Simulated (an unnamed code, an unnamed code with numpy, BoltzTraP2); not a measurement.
## CdS (Hawleyite): Seebeck coefficient, 300 K against p-type doping, fitted and tested on a withheld row

System: CdS (Hawleyite), 1 Cd and 1 S in the cell, space group F-43m. Cell as run: a = 4.125, b = 4.125, c = 4.125 Å, angles 60.0, 60.0, 60.0°, 2 atoms. From the study “Carriers in CdS (Hawleyite)”.

Method: DFT LDA, scalar-relativistic, plane waves, PAW; PAW set soft_1 (unnamed code). Settings shared by all rows: cutoff 420 eV, Gaussian occupations. The valence top is 3-fold degenerate, so holes have several branches whose masses depend on direction. Spin–orbit coupling, left out here, would split a branch off, which lowers the hole density of states and the p-type Seebeck coefficient. Semilocal functionals usually give gaps that are too small, and light masses that are too light along with them. Spin–orbit coupling is left out, which can shift and split bands of the heavier elements. The cell is held at the given size, where this functional leaves a pressure of -2.4 GPa; gaps, masses and elastic constants belong to that cell.

Boltzmann transport in rigid bands with a constant relaxation time, without phonon drag. Mean of the diagonal.

The table, with one value held back:

```csv
p-type doping (cm⁻³),"Seebeck coefficient, 300 K (μV/K)"
1.000e17,801.1
1.000e18,602.8
3.000e18,508.3
1.000e19,405.0
3.000e19,?
1.000e20,212.3
3.000e20,129.8
1.000e21,65.0
```

Q: What Seebeck coefficient, 300 K should the row at p-type doping = 3.000e19 cm⁻³ hold? Fit a suitable law to the other rows.

**Law.** For a non-degenerate semiconductor the Seebeck coefficient moves by (k/e) ln 10 = 198 μV/K for each decade of carriers, a straight line in log10 n. Only rows with |S| over 200 μV/K (a picked bound, near the onset of degeneracy) and past any maximum of |S| are used. In symbols, S = c0 + c1 log10 n, with Seebeck coefficient, 300 K in μV/K.

**Fit.** Least squares on 5 rows: the means are 18.4954 for log10 n and 505.9 for the value; the sums about the means are Sxx = 5.00042 and Sxy = -982.155. So c1 = Sxy/Sxx = -196.414 and c0 = 505.9 − c1 × 18.4954 = 4138.66.

```csv
p-type doping (cm⁻³),log10 n,computed,fit,computed − fit
1.000e17,17,801.1,799.62,1.48
1.000e18,18,602.8,603.21,-0.41
3.000e18,18.477,508.3,509.52,-1.22
1.000e19,19,405.0,406.79,-1.79
1.000e20,20,212.3,210.38,1.92
```

The slope is -196 μV/K a decade, 99 % of the non-degenerate 198.

**Prediction.** At p-type doping = 3.000e19 cm⁻³, log10 n = 19.477, so the law predicts 313.10 μV/K. The computed value is 311.7 μV/K, 1.40 below the prediction (0.4 % of it). The row lies between fitted rows, so this is an interpolation. The miss is about equal to the rms residual of the fit, 1.47.

Measured cost of this study's runs, whether or not they are used above (unnamed code, LDA, CdS, 2 atoms, cutoff 420 eV), all on 4 threads of Arm Neoverse V2, shared host:

| run | k-mesh | dense mesh | wall time |
| --- | --- | --- | --- |
| SCF | 6×6×6 | – | 0.93 s |
| SCF | 8×8×8 | – | 0.75 s |
| SCF, dense-mesh levels and bands, from a saved state | 8×8×8 | 20×20×20 | 4.3 s |
| SCF and states at listed k-points, from a saved state | 8×8×8 | – | 2 s |

Each time is that of one step. Some steps read the files of earlier runs, which need not all be listed here.

[Launcher and loader lines and one remark on files are left out of these logs.]

[Logs are printed without paths, hosts, clocks, repeated set-up lines and the standing remarks that a program may print on its own settings, such as how far it seeks lower states.]

[Hosts, paths, dates, database ids (printed as entryN), source tags and the programs' standing remarks are cut or masked in the printed files.]
